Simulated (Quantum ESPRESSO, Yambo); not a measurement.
# Quasiparticle gap of GeS (Pnma) in Yambo, part 3 of 3

Aim: the G0W0 gap of GeS (Pnma) on PBE, step by step.

Quantum ESPRESSO 7.5 and Yambo 5.3.0; PBE and many-body steps on it, plane waves. Known limits of the many-body steps: not at the basis limit; no spin-orbit coupling; coarse k mesh.

So far. Step 3 (Bands along the symmetry lines): The gap is 1.128 eV, −0.002 eV from the run before at this level. Step 4 (Empty states on the mesh, 1×4×4 mesh, 187 bands): On this mesh the gap is 1.130 eV.

**6. Screening and self-energy, 1×4×4 mesh, 187 bands, screening to 95.2 eV**

G0W0 replaces the xc potential by the self-energy, built once from these orbitals. Only a window of levels is corrected, while the sums run over the empty bands that the input names.

This step: G0W0 on PBE, plane waves, norm-conserving pseudopotentials.

File gw1.in:

```
HF_and_locXC
gw0
dyson
ppa
em1d
rim_cut
RandQpts= 1000000
RandGvec= 1 RL
EXXRLvcs= 116 Ry
VXCRLvcs= 464 Ry
Chimod= "HARTREE"
% BndsRnXp
 1 | 187 |
%
NGsBlkXp= 7 Ry
% LongDrXp
 1 | 1 | 1 |
%
% GbndRnge
 1 | 187 |
%
DysSolver= "n"
ExtendOut
PPAPntXp= 27.21138 eV
% QPkrange
 1 | 1 | 55 | 58 |
%
```

Launch:

```console
OMP_NUM_THREADS=2 mpirun -n 4 yambo -F gw1.in -J gw1 -C gw1 > gw1.log
```

Output:

```text
 Yambo, version 5.3.0

 [02] CORE Variables Setup
 =========================

  [... cell, symmetries and grids as in the set-up ...]

  [02.05] Energies & Occupations
  ==============================

  [X] === General ===
  [X] Electronic Temperature                        :  0.000000  0.000000 [eV K]
  [X] Bosonic    Temperature                        :  0.000000  0.000000 [eV K]
  [X] Finite Temperature mode                       : no
  [X] El. density                                   :  0.68176E+24 [cm-3]
  [X] Fermi Level                                   :  8.538630 [eV]

  [X] === Gaps and Widths ===
  [X] Conduction Band Min                           :  1.130357 [eV]
  [X] Valence Band Max                              :  0.000000 [eV]
  [X] Filled Bands                                  :   56
  [X] Empty Bands                                   :   57  187
  [X] Direct Gap                                    :  1.130357 [eV]
  [X] Direct Gap localized at k                     :  1
  [X] Indirect Gap                                  :  1.130357 [eV]
  [X] Indirect Gap between kpts                     :  1  1
  [X] Last valence band width                       :  1.375053 [eV]
  [X] 1st conduction band width                     :  2.026474 [eV]

 [03] Transferred momenta grid and indexing
 ==========================================

 IBZ Q-points                                      :  10
 BZ  Q-points                                      :  16

 K/Q-points units:
 rlu = crystal or reduced units; cc = cartesian coordinates; iku = interal k-units

 Q [ 1]         [rlu]:  0.000000  0.000000  0.000000
 Q [ 2]         [rlu]:  0.000000  0.000000  0.250000
 Q [ 3]         [rlu]:  0.000000  0.000000 -0.500000
 Q [ 4]         [rlu]:  0.000000  0.250000  0.000000
 Q [ 5]         [rlu]:  0.000000  0.250000  0.250000
 Q [ 6]         [rlu]:  0.000000  0.250000 -0.500000
 Q [ 7]         [rlu]:  0.000000 -0.500000  0.000000
 Q [ 8]         [rlu]:  0.000000 -0.500000  0.250000
 Q [ 9]         [rlu]:  0.000000 -0.500000 -0.500000
 Q [10]         [rlu]:  0.000000  0.250000 -0.250000

 [04] Coloumb potential Random Integration (RIM)
 ===============================================

  [04.01] RIM initialization
  ==========================

  * Diagonal components only detected *

  8 x (sBL volume)        :  0.111873 [a.u.]
  sBZ random points       :  1000000
  Points outside the sBZ  :   7992674
  RL volume               :  0.223746 [a.u.]
  Integrated volume       :  0.223952 [a.u.]

  [04.02] RIM integrals
  =====================

  Gamma point sphere radius             :  0.087403 [a.u.]
  Points outside the sphere             :   799804
  [Int_sBZ(q=0) 1/q^2]*(Vol_sBZ)^(-1/3) =:  7.513801
                                 should be <:  7.795600

  Summary of Coulomb integrals for non-metallic bands |Q|[au] RIM/Bare

  Q [1] 0.100000E-4 0.963852 * Q [2] 0.193354 0.893657
  Q [4] 0.227984 0.997590 * Q [10] 0.298936 0.996995
  Q [5] 0.298936 0.996328 * Q [3] 0.386708 0.976461
  Q [6] 0.448910 0.991007 * Q [7] 0.455968 1.005000
  Q [8] 0.495270 1.002590 * Q [9] 0.597871 0.999562

 [05] Dipoles
 ============

  [05.01] Setup: observables and procedures
  =========================================

  [WARNING] [x,Vnl] slows the Dipoles computation. To neglect it rename the ns.kb_pp file

 [06] Dynamic Dielectric Matrix (PPA)
 ====================================

 [WR./gw1//ndb.pp]---------------------------------------------------------------
  Brillouin Zone Q/K grids (IBZ/BZ)                :  10  16  10  16
  RL vectors                                       :  27375 [WF]
  Coulomb cutoff potential                         : none
  Electronic Temperature                           :  0.000000 [K]
  Bosonic    Temperature                           :  0.000000 [K]
  PPA    diel. fun.  energies                      : Perdew, Burke & Ernzerhof(X)+Perdew, Burke & Ernzerhof(C)
  wavefunctions                                    : Perdew, Burke & Ernzerhof(X)+Perdew, Burke & Ernzerhof(C)
  Global Gauge                                     : length
  X matrix size                                    :   355
  X band range                                     :    1  187
  X e/h energy range                               : -1.000000 -1.000000 [eV]
  X Time ordering                                  : R
  X Hxc Kernel                                     : HARTREE
  X Drude frequency                                :  0.000000  0.000000
  X poles                                          :  100.0000 [o/o]
  RL vectors in the sum                            :  27375
  [r,Vnl] included                                 : yes
  Field direction                                  :  0.577350E-5  0.577350E-5  0.577350E-5
  BZ energy Double Grid                            : no
  BZ energy DbGd points                            : 0
  BZ Q point size factor                           : -1.000000
  X Optical Averaged directions                    : none

 [07] Local Exchange-Correlation + Non-Local Fock
 ================================================

 [VXC] Plane waves :  187171
 [EXS] Plane waves :  23379

 QP @ state[ 1 ] K range:  1  1
 QP @ state[ 1 ] b range:   55   58

 [xc] Functional : Perdew, Burke & Ernzerhof(X)+Perdew, Burke & Ernzerhof(C)
 [xc] LIBXC used to calculate xc functional
  PP Number of Atomic Species                      :  2
  NLCC RL compoments                               :  187171
  PP Number of Atomic Species                      :  2
  NLCC RL compoments                               :  187171

 [xc] E_xc :  -101.3924 [Ha]
      E_xc :  -202.7848 [Ry]

  Local XC kind (lXC) : Perdew, Burke & Ernzerhof(X)+Perdew, Burke & Ernzerhof(C)
  Non-Local XC kind (nlXC) : Hartree-Fock

  Corrections @ K [1] :  [eV]
 <55|nlXC|55> = -14.87821 -0.63878E-17 <55|lXC|55> = -12.82244  0.000000
 <56|nlXC|56> = -15.08006 -0.50185E-17 <56|lXC|56> = -13.49324  0.000000
 <57|nlXC|57> = -7.285914  0.38788E-17 <57|lXC|57> = -11.37845  0.000000
 <58|nlXC|58> = -6.953091  0.16879E-17 <58|lXC|58> = -11.10647  0.37763E-15

 [08] Dyson equation: Newton solver
 ==================================

  [08.01] G0W0 (W PPA)
  ====================

  [  GW  ] Bands range     :    1  187
  [GW/PPA] G damping       :  0.100000 [eV]

  QP @ state[ 1 ] K range:  1  1
  QP @ state[ 1 ] b range:   55   58

   Sc/G bands                                       :    1  187
   Sc/G damping                                     :  0.100000 ev
   Sc bands terminator                              : no
   Sx RL components                                 :  23379

   QP @ state[ 1 ] K range                          :  1  1
   QP @ state[ 1 ] b range                          :   55   58
   GF energies kind                                 : Perdew, Burke & Ernzerhof(X)+Perdew, Burke & Ernzerhof(C)
   GF WF`s kind                                     : Perdew, Burke & Ernzerhof(X)+Perdew, Burke & Ernzerhof(C)
   Xs energies kind                                 : Perdew, Burke & Ernzerhof(X)+Perdew, Burke & Ernzerhof(C)
   Xs WF`s kind                                     : Perdew, Burke & Ernzerhof(X)+Perdew, Burke & Ernzerhof(C)

 [11] Game Over & Game summary
```

This step gave:

| Item | Value |
| --- | --- |
| G0W0 gap on the points computed | 1.612 eV |
| starting gap on the mesh | 1.130 eV |
| k of the valence top | 0, 0, 0 |
| k of the conduction bottom | 0, 0, 0 |
| least direct G0W0 gap on the computed points | 1.612 eV |
| Z at the valence top | 0.7787 |
| Z at the conduction bottom | 0.7959 |

The gap on the mesh goes from 1.13 eV to 1.61 eV, a correction of +0.48 eV.

Limits: finite bands, cutoff and mesh; no spin-orbit coupling; coarse k mesh. v1 is the top filled band, c1 the lowest empty one. Levels before and after the correction, in eV, zero at the valence-band top of each column:

|  | conduction bottom | valence top |
| --- | --- | --- |
| Kohn-Sham | 1.13 | 0.00 |
| G0W0 | 1.61 | 0.00 |

|  | level | energy (eV) |
| --- | --- | --- |
| Kohn-Sham | Γ v2 | -0.840 |
| Kohn-Sham | Γ v1 | 0.000 |
| Kohn-Sham | Γ c1 | 1.130 |
| Kohn-Sham | Γ c2 | 2.581 |
| G0W0 | Γ v2 | -0.959 |
| G0W0 | Γ v1 | 0.000 |
| G0W0 | Γ c1 | 1.612 |
| G0W0 | Γ c2 | 3.033 |

**7. Where the time went**

Times are wall times on the hardware named with each run, good to a factor of about two.

| step | time | memory (GiB) |
| --- | --- | --- |
| ground state | 2.2 min | 3.3 |
| bands along the symmetry lines | 82 s | 2.2 |
| empty states on the mesh | 58 s | 2.2 |

**8. Results**

```yaml
pbe_gap: 1.13 eV, indirect (only 2 meV under the direct gap)
g0w0_gap_on_the_mesh: 1.61 eV
gw_settings: 1×4×4 mesh, 187 bands, screening to 95.2 eV, Godby-Needs plasmon pole
known_limits: not at the basis limit; no spin-orbit coupling; coarse k mesh
```

**Reading.** G0W0 moves the gap on the mesh from 1.13 eV to 1.61 eV (+0.48 eV), with Z of 0.78 and 0.80 at the edges. Only 1 of the mesh's irreducible points was corrected, so a valley elsewhere could overtake. The dearest step here is «screening and self-energy». Against experiment, by G0W0@PBE: the direct gap of 1.61 eV lies −0.17 eV from the measured 1.78 eV (exciton, 5 K, 2021); the direct gap of 1.61 eV lies −0.17 eV from the measured 1.778 eV (exciton, 0 K, encapsulated, 2023). An exciton line or allowed optical edge lies below the quasiparticle gap by the binding energy; a forbidden edge can push the onset above it. The calculation has static nuclei and no excitons; a measured gap holds zero-point and thermal motion, which mostly lowers it. Bands and cutoff are finite, so the gap is not at the basis limit. The miss can reach some tenths of an eV and take either sign; the mesh is an error of its own. In the G0W0 run levels were corrected at 1 k point alone, so a gap called «on the mesh» is the least over those, and an edge elsewhere would be missed. The 1×4×4 mesh is coarse for this cell, which bears on the long-range parts of exchange and screening. The many-body steps are scalar-relativistic: spin-orbit coupling is not in them.

[Paths, hosts, dates, memory and timing lines, banners, echoed tables and standing remarks are left out of the program output.]

[Logs are printed without paths, hosts, clocks, repeated set-up lines and the standing remarks that a program may print on its own settings, such as how far it seeks lower states.]

[Runs of the session that timed out or met a known fault of the program may be left out.]

[Hosts, paths, dates, database ids (printed as entryN), source tags and the programs' standing remarks are cut or masked in the printed files.]
